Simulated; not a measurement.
# Angle-resolved view of the (001) face of hcp Ru (8-atom slab)

Wanted: the bands by layer, the work function or ionisation potential, and valence spectra of the (001) face of hcp Ru (8-atom slab).

What experiments report for this system:
- Relaxation, contraction of outermost layer spacing, clean surface (positive means contraction): 2 % (LEED; clean surface, earlier work; literature value quoted for comparison; positive number means contraction). Quoted in “The Adsorption of Atomic Nitrogen on Ru(0001): Geometry and Energetics”, 1996, arxiv:cond-mat/9612024.
- Core-level shift, Ru 3d5/2 SCLS, clean surface, first layer S1 against bulk (positive = more strongly bound), fit strategy (i): -366 meV (high-resolution synchrotron XPS; clean single crystal in UHV, below 130 K; value depends slightly on fit strategy (-360 meV in strategy ii)). “Surface Core Level Shifts of Clean and Oxygen Covered Ru(0001)”, 2001, arxiv:cond-mat/0102350.
- Core-level shift, Ru 3d5/2 second-layer atoms (RuS2) relative to bulk: 120 meV (high-resolution XPS; clean Ru(0001) single crystal; 300 K). “Photoemission Investigation of Oxygen Intercalated Epitaxial Graphene on Ru(0001)”, 2018, arxiv:1802.00075.

Program: an electronic-structure code. Level of theory: DFT, PBEsol, plane-wave PAW, default files, scalar-relativistic. Results are calculated unless marked as measured.

This is a report of a sequence of runs, with most program output left out.

In doubt: too few empty bands were carried (step 3), so the values of those runs are not to be relied on.

## Step 1: Starting point

Symmetry: P6_3/mmc, No. 194, hexagonal system. Conventional cell: a = 2.706 Å, b = 2.706 Å, c = 4.282 Å, α = 90.00°, β = 90.00°, γ = 120.00°. Nearest to Ru lie 12 Ru at 2.65 to 2.71 Å.

## Step 2: The crystal that the slab is cut from

The crystal itself, as given and without relaxation, is the reference for what the surface changes.

Contents of input.yaml:

```yaml
crystal:
  lattice:
    - [2.7058, 0.0, 0.0]
    - [-1.3529, 2.3432915376, 0.0]
    - [0.0, 0.0, 4.2819]
  atoms:
    - { symbol: Ru, position: [0.6666666667, 0.3333333333, 0.75] }
    - { symbol: Ru, position: [0.3333333333, 0.6666666667, 0.25] }
kpoints:
  mp_grid: { grid: [12, 12, 6] }
scf:
  occupations: { method: fermi_dirac, width: 0.05 }
  n_extra_bands: 4
hamiltonian:
  xc: pbesol
  pseudopotentials: { kind: paw }
output:
  forces: true
  stress: true
```

On the command line:

```
$ dft run input.yaml --threads 4 --pin off --max-ram 12288MiB --backend cpu --events-out ev --progress --plain --runs-dir out
```

Run time: 0.58 s. Hardware: 4 threads of Arm Neoverse V2, shared host; peak memory 0.31 GiB; 1.7 s of CPU time.

Numbers from this step:

```
free energy             : -11633.0092 eV
energy at zero smearing : -11633.0033 eV
smearing term TS        : 0.01176 eV
Fermi energy            : 23.35 eV
symmetry operations     : 24
pressure                : -6.418 GPa
```

At this lattice the functional leaves a pressure of -6.4 GPa, which narrows the bands against the functional's own equilibrium.

The run ends at a pressure of -6.42 GPa.

## Step 3: Relaxation

System of this step: Ru. The cell holds 8 atoms: 8 Ru. Its edges and angles: a = 2.706 Å, b = 2.706 Å, c = 27.987 Å, α = 90.0°, β = 90.0°, γ = 120.0°. It derives from Ru. How the cell was made: stoichiometric; both faces alike. Regions: L1, 1 atom (1 Ru); L2, 1 atom (1 Ru); L3, 1 atom (1 Ru); mid, 2 atoms (2 Ru); rest, 3 atoms (3 Ru). Vacuum lies along c.

Levels and vacuum steps follow bond lengths, so the atoms are relaxed first. 2 atoms are held to stand for the bulk.

Contents of input.yaml:

```yaml
crystal:
  lattice:
    - [2.7058, 0.0, 0.0]
    - [-1.3529, 2.3432915376, 0.0]
    - [0.0, 0.0, 27.98665]
  atoms:
    - { symbol: Ru, position: [0.333333333, 0.666666667, 0.767746408] }
    - { symbol: Ru, position: [0.666666667, 0.333333333, 0.691247434] }
    - { symbol: Ru, position: [0.333333333, 0.666666667, 0.61474846] }
    - { symbol: Ru, position: [0.666666667, 0.333333333, 0.538249487] }
    - { symbol: Ru, position: [0.333333333, 0.666666667, 0.461750513] }
    - { symbol: Ru, position: [0.666666667, 0.333333333, 0.38525154] }
    - { symbol: Ru, position: [0.333333333, 0.666666667, 0.308752566] }
    - { symbol: Ru, position: [0.666666667, 0.333333333, 0.232253592] }
kpoints:
  mp_grid: { grid: [12, 12, 1] }
scf:
  occupations: { method: fermi_dirac, width: 0.05 }
  n_extra_bands: 8
hamiltonian:
  xc: pbesol
  pseudopotentials: { kind: paw }
output:
  forces: true
  write_potential: true
  volumetric_format: []
relax:
  f_tol: 0.03
  max_steps: 45
  constraints: [{ sites: [3, 4] }]
```

Elapsed: 12 s, on 4 threads; peak memory 0.68 GiB.

Step by step:

```csv
step,energy less that of the first step (eV),largest force component (eV/Å)
1,0.0000,1.0222
2,-0.0764,0.7096
3,-0.1180,0.0516
4,-0.1183,0.0019
```

Forces are held to the 12 operations that the run works with; a distortion that breaks them can't arise in this run.

The atoms that moved most (Å):

```csv
atom,dx,dy,dz,length
Ru8,0.000,0.000,0.135,0.135
Ru1,0.000,0.000,-0.135,0.135
Ru7,0.000,0.000,0.036,0.036
Ru2,0.000,0.000,-0.036,0.036
Ru6,0.000,0.000,0.015,0.015
Ru3,0.000,0.000,-0.015,0.015
```

This step gave:

```
free energy               : -46529.6571 eV
energy at zero smearing   : -46529.6242 eV
smearing term TS          : 0.06591 eV
Fermi energy              : 12.38 eV
symmetry operations       : 12
work function, upper face : 5.150 eV
work function, lower face : 5.150 eV
```

The relaxation ends 15 meV an atom lower, with a largest force component of 0.0019 eV/Å on the free atoms.

## Step 4: Bands by layer

The main run: bands along the zone's path, each state's share in the top and middle regions, the DOS and the planar potential.

Contents of input.yaml:

```yaml
crystal:
  lattice:
    - [2.7058, 0.0, 0.0]
    - [-1.3529, 2.3432915376, 0.0]
    - [0.0, 0.0, 27.98665]
  atoms:
    - { symbol: Ru, position: [0.3333333333, 0.6666666667, 0.7629296274] }
    - { symbol: Ru, position: [0.6666666667, 0.3333333333, 0.6899561122] }
    - { symbol: Ru, position: [0.3333333333, 0.6666666667, 0.6142006574] }
    - { symbol: Ru, position: [0.6666666667, 0.3333333333, 0.538249487] }
    - { symbol: Ru, position: [0.3333333333, 0.6666666667, 0.461750513] }
    - { symbol: Ru, position: [0.6666666667, 0.3333333333, 0.3857993426] }
    - { symbol: Ru, position: [0.3333333333, 0.6666666667, 0.3100438878] }
    - { symbol: Ru, position: [0.6666666667, 0.3333333333, 0.2370703726] }
kpoints:
  mp_grid: { grid: [18, 18, 1] }
scf:
  occupations: { method: fermi_dirac, width: 0.05 }
  n_extra_bands: 8
hamiltonian:
  xc: pbesol
  pseudopotentials: { kind: paw }
output:
  forces: true
  write_potential: true
  volumetric_format: []
  efg: { contact_densities: true }
  dos:
    projected: true
    de: 0.05
    e_range: [-30, 12]
    method: { smearing: { sigma: 0.15, scheme: gaussian } }
  eigenstates:
    kpoints:
      - [0.33333333, 0.33333333, 0.0]
      - [0.31666667, 0.31666667, 0.0]
      - [0.3, 0.3, 0.0]
      - [0.28333333, 0.28333333, 0.0]
      - [0.26666667, 0.26666667, 0.0]
      - [0.25, 0.25, 0.0]
      # [... 40 more points ...]
      - [0.36666667, 0.26666667, 0.0]
      - [0.35, 0.3, 0.0]
    e_range: [-8.0, 4.0]
    unfold:
      supercell_matrix: [[1, 0, 0], [0, 1, 0], [0, 0, 1]]
      layers:
        axis: 3
        edges: [0.094145, 0.347921, 0.389148, 0.610852, 0.652078, 0.905855]
```

It took 16 s on 4 threads; peak memory 0.85 GiB; 63 s of CPU time.

Numbers from this step:

| Item | Value |
| --- | --- |
| free energy | -46529.6389 eV |
| energy at zero smearing | -46529.6061 eV |
| smearing term TS | 0.06560 eV |
| Fermi energy | 12.39 eV |
| zero of energy | Fermi level |
| share of occupied states in no projected shell | 0.0118 of the occupied states in the window |
| DOS at the Fermi level | 7.942 states/eV/cell |
| work function, upper face | 5.119 eV |
| work function, lower face | 5.119 eV |

A(k,E), total over k along the path and E. Zero: Fermi level.

Ten even steps from '_' (0.1 eV⁻¹) to '@' (17.2 eV⁻¹), each cell a mean:
```
......::::::::::::::::::::::::....::==--::..::::::::........
______....::::----::::::::::::::::--==::..::......::::______
....______..::--------::::::--::--==::::::..__......--......
----........::------::------::--==--::--....::::::::::==----
....--::..::::----====::::::--========::::--------::::::....
..::--++++------++++====--====++++++==----::..__....::..::..
==------==------++****######******++--==--::::......::----==
----------==----==**%%%%%%%%%%##==--====::..............----
++==--::::--====----++@@@@@@**------::....::::::::....::==++
__....::----::::::--++::..::====--::..............::----..__
..::::::::::::--====..______..--======::..________..----::..
++====--::::--==--..____________::------::::......::::::--++
++++==--------::..________________..::------------------++++
++==========--::..______________..::....::::::::::..::--==++
::::----++++----::..__________..::::::::........::::::--::::
::::--==----::..::::::______..::--------::::........----::::
....________......::--::::::::::....::------::::::====::....
______________......::------::......::::--==++++++--..______
________________..__................________..::..__________
__________________..__......__....__________________________
__________________....______....____________________________
____________________..........______________________________
```
Columns: k along the path (Å⁻¹) from 0 to 3.66; rows upwards: E (eV) from -7.7 to 0.039.

A(k,E), top over k along the path and E. Zero: Fermi level.

Values in eV⁻¹, 12 rows by 16 columns, each cell a mean:
```
0.51 0.62 1.27 1.38 1.29 1.54 1.25 1.44 1.20 1.64 1.33 0.88 0.95 1.05 0.61 0.51
0.73 0.48 0.53 1.11 1.78 1.46 1.18 1.29 1.59 1.31 1.21 0.70 0.79 0.93 1.28 0.78
0.70 1.17 1.04 1.36 1.86 1.63 1.04 1.30 2.14 2.11 1.22 1.29 1.06 1.04 1.13 0.84
2.45 2.20 2.16 1.45 2.22 2.85 3.38 3.08 2.70 2.27 1.98 1.09 0.80 0.87 1.36 2.24
1.48 1.33 1.35 1.98 1.77 2.60 3.45 3.20 1.75 1.31 0.90 0.85 0.87 0.84 0.98 1.48
0.57 1.01 1.31 1.19 1.42 1.32 0.43 0.81 1.67 1.19 0.76 0.59 0.57 0.90 1.31 0.63
2.30 1.77 1.38 1.53 1.05 0.17 0.10 0.12 0.44 1.19 1.21 0.98 0.89 1.00 1.30 2.16
1.68 1.65 1.89 1.79 0.99 0.18 0.08 0.10 0.53 1.06 1.03 1.04 1.06 1.11 1.35 1.72
0.78 1.11 1.19 0.96 1.02 1.08 0.48 0.80 1.17 1.10 1.33 1.07 0.90 1.03 1.46 0.82
0.11 0.11 0.10 0.25 0.57 0.81 1.27 1.02 0.64 0.70 0.95 1.56 1.77 1.49 0.37 0.12
0.04 0.04 0.04 0.05 0.34 0.49 0.53 0.50 0.49 0.16 0.08 0.16 0.25 0.13 0.05 0.04
0.02 0.02 0.02 0.02 0.07 0.42 0.46 0.49 0.20 0.03 0.03 0.04 0.05 0.04 0.03 0.02
```
Columns: k along the path (Å⁻¹) from 0 to 3.66; rows upwards: E (eV) from -7.7 to 0.039.

A(k,E), middle over k along the path and E. Zero: Fermi level.

Ten even steps from '0' (0.03 eV⁻¹) to '9' (6.13 eV⁻¹), each cell a mean:
```
001221221122222112332122221111
000122122222222223411311122100
110002222222222224222101122211
442111243223332343232122232344
124211234442223454432344323111
001343335644334554333210111100
011244345676666654333222111210
345443334678998743431111111144
764334444459996443211222222357
111232222452124432111111123311
222222244410001345421000012222
454323553100000023333211122344
554433421000000001233444443455
644343221000000001111112112346
233455432100000022221111122322
123444312210001233332211123321
110000111231113311233332344211
000000011124442111223455541000
000000001011111111000122100000
000000001101110010000000000000
000000000100000100000000000000
000000000010001000000000000000
```
Columns: k along the path (Å⁻¹) from 0 to 3.66; rows upwards: E (eV) from -7.7 to 0.039.

Peaks of A(k,E) at the labelled points: for each region the eleven nearest the zero at most, each over 6 % of that point's highest, and the highest may be left out; weight and spread sum the levels within three half widths or 0.3 eV, so near peaks share levels. Peaks of the spectral function, the first 40 of 76 rows:

```csv
point,weight on,E (eV),A (1/eV),weight near the peak,rms spread of levels (eV)
K,total,-5.42,4.344,2,0.108
K,total,-4.72,13.38,7,0.143
K,total,-4.48,11,7,0.142
K,total,-4.06,12.07,5,0.103
K,total,-2.8,13.01,6,0.086
K,total,-2.22,13.02,4,0.019
K,total,-1.22,8.266,3,0.059
K,total,-0.92,4.704,2,0.103
K,total,-0.22,3.672,1,0
K,top,-4.7,2.925,1.325,0.126
K,top,-4.4,1.909,0.969,0.133
K,top,-4.06,4.484,1.494,0.055
K,top,-2.9,1.913,0.969,0.101
K,top,-2.7,2.203,0.969,0.101
K,top,-2.2,6.071,1.938,0.019
K,top,-1.22,1.4,0.454,0.056
K,top,-0.92,1.147,0.397,0.094
K,top,-0.22,1.077,0.297,0
K,middle,-5.64,1.842,0.688,0.096
K,middle,-4.74,5.16,3.186,0.156
K,middle,-4.48,5.684,3.127,0.142
K,middle,-3.84,3.808,1.431,0.084
K,middle,-2.82,7.148,2.959,0.07
K,middle,-1.22,3.803,1.448,0.061
K,middle,-0.22,1.211,0.331,0
Γ,total,-6.92,3.598,1,0
Γ,total,-6.2,7.908,3,0.075
Γ,total,-5.86,6.504,2,0.033
Γ,total,-2.82,22.39,12,0.139
Γ,total,-2.56,14.57,12,0.193
Γ,total,-2.36,14.15,9,0.173
Γ,total,-2.12,14.88,8,0.145
Γ,total,-1.26,9.48,3,0.036
Γ,total,-0.84,7.389,2,0
Γ,total,-0.24,8.974,3,0.038
Γ,top,-7.58,1.019,0.298,0
Γ,top,-6.92,1.066,0.305,0
Γ,top,-6.2,1.443,0.53,0.076
Γ,top,-5.86,2.258,0.738,0.033
Γ,top,-2.96,5.177,2.194,0.087
```

* holds the states left over by the projection beside any projected weight of its own. Table of DOS by E, zero at the Fermi level; read off at these points; values in states/eV/cell:

```csv
E (eV),total,Ru 4d,Ru 5s,Ru 5p*
-8.500,0,0,0,0
-8.250,0.00189,0,0.00188,7.3e-6
-8.000,0.0819,1.3e-4,0.0814,3.9e-4
-7.750,0.205,8.4e-4,0.202,0.00157
-7.500,0.357,0.00338,0.350,0.00400
-7.250,0.512,0.00953,0.495,0.00787
-7.000,0.444,0.0166,0.420,0.00811
-6.750,0.812,0.0499,0.746,0.0167
-6.500,1.03,0.287,0.720,0.0184
-6.250,4.06,2.83,1.20,0.0351
-6.000,8.18,6.34,1.78,0.0650
-5.875,9.42,7.46,1.88,0.0782
-5.750,10.3,8.40,1.85,0.0883
-5.575,11.4,9.59,1.73,0.102
-5.500,11.4,9.64,1.61,0.104
-5.250,10.7,9.10,1.54,0.114
-5.000,10.0,8.71,1.19,0.119
-4.750,8.92,7.82,0.983,0.118
-4.500,9.25,8.37,0.743,0.140
-4.250,10.4,9.70,0.568,0.161
-4.000,9.64,8.98,0.511,0.157
-3.750,10.6,9.71,0.707,0.185
-3.500,7.70,7.00,0.570,0.135
-3.250,7.81,7.31,0.384,0.114
-3.000,11.7,11.0,0.475,0.144
-2.750,12.4,11.7,0.573,0.166
-2.500,10.8,10.3,0.413,0.145
-2.250,14.9,14.1,0.558,0.217
-2.175,14.9,14.1,0.618,0.231
-2.000,13.8,12.8,0.668,0.257
-1.750,13.1,12.0,0.784,0.304
-1.575,12.5,11.4,0.763,0.314
-1.500,11.8,10.7,0.776,0.304
-1.375,10.7,9.61,0.796,0.296
-1.250,9.81,8.79,0.725,0.292
-1.000,8.46,7.72,0.509,0.238
-0.750,7.53,6.87,0.432,0.222
-0.500,7.19,6.31,0.638,0.243
-0.250,8.02,7.30,0.465,0.252
```

This run's widths, added to any smearing of the DOS itself: Gaussian 0.15 eV, Lorentzian 0.05 eV plus 0.08 an eV of depth. The intensity by binding energy, zero at the Fermi level; values in % of the maximum within 13 eV:

```csv
binding energy (eV),21.2 eV,100 eV,600 eV,1486.7 eV,9251.7 eV
-1.0,1.50,1.49,1.51,1.52,1.62
-0.5,2.50,2.51,2.52,2.53,2.68
0.0,32.2,32.5,32.3,32.3,33.1
0.5,52.8,54.0,53.1,53.3,57.4
1.0,62.9,63.0,63.2,63.5,66.0
1.5,82.7,82.3,83.2,83.7,87.4
2.0,97.9,98.4,98.0,98.0,99.0
2.5,86.3,84.4,86.6,86.9,86.7
3.0,77.0,74.1,77.6,78.2,78.8
3.5,61.5,59.9,62.0,62.6,65.6
4.0,67.6,65.6,68.3,68.9,72.0
4.5,63.2,62.1,63.9,64.7,70.5
5.0,61.2,61.9,62.1,63.0,73.6
5.5,58.4,58.9,59.7,61.0,75.3
6.0,38.9,40.2,40.1,41.3,56.2
6.5,14.0,15.8,14.7,15.4,25.6
7.0,5.34,6.87,5.71,6.11,13.0
7.5,2.93,3.95,3.16,3.41,7.84
8.0,1.91,2.37,2.03,2.15,4.27
8.5,1.37,1.54,1.42,1.48,2.38
9.0,1.04,1.12,1.07,1.11,1.61
9.5,0.823,0.873,0.846,0.870,1.20
```

Maxima picked by a test of local sharpness, so broad peaks and shoulders can be missing; peaks within 0.45 eV of a curve's cut are left out. Valence peaks, by row:

```csv
photon energy (eV),binding energy (eV),height (% of the maximum within 13 eV),main shell,its share (%)
21.2,4.05,67.61,Ru 4d,99.94
21.2,3.9,67.62,Ru 4d,99.94
21.2,2.15,100,Ru 4d,99.95
21.2,0.2,57.59,Ru 4d,99.92
100,5.05,61.98,Ru 4d,92.04
100,3.85,65.79,Ru 4d,95.81
100,2.15,100,Ru 4d,97.27
100,0.2,58.26,Ru 4d,95.88
600,5.15,62.22,Ru 4d,98.67
600,4.1,68.31,Ru 4d,99.35
600,3.9,68.27,Ru 4d,99.35
600,2.15,100,Ru 4d,99.55
600,0.2,57.71,Ru 4d,99.36
1487,5.2,63.3,Ru 4d,97.28
1487,4.1,68.98,Ru 4d,98.7
1487,2.15,100,Ru 4d,99.09
1487,0.2,57.83,Ru 4d,98.74
9252,5.35,76.32,Ru 4d,73.36
9252,2.75,85.04,Ru 4d,90.03
9252,2.15,100,Ru 4d,90.31
9252,0.25,59.74,Ru 4d,86.69
```

(Part 1 of 2 ends here.)

[Logs are printed without paths, hosts, clocks, repeated set-up lines and the standing remarks that a program may print on its own settings, such as how far it seeks lower states.]

[Hosts, paths, dates, database ids (printed as entryN), source tags and the programs' standing remarks are cut or masked in the printed files.]

[Maps of the electrostatic potential energy from the program leave out the sawtooth potential of an applied field or a dipole correction, so their vacuum need not be flat; work functions include it.]
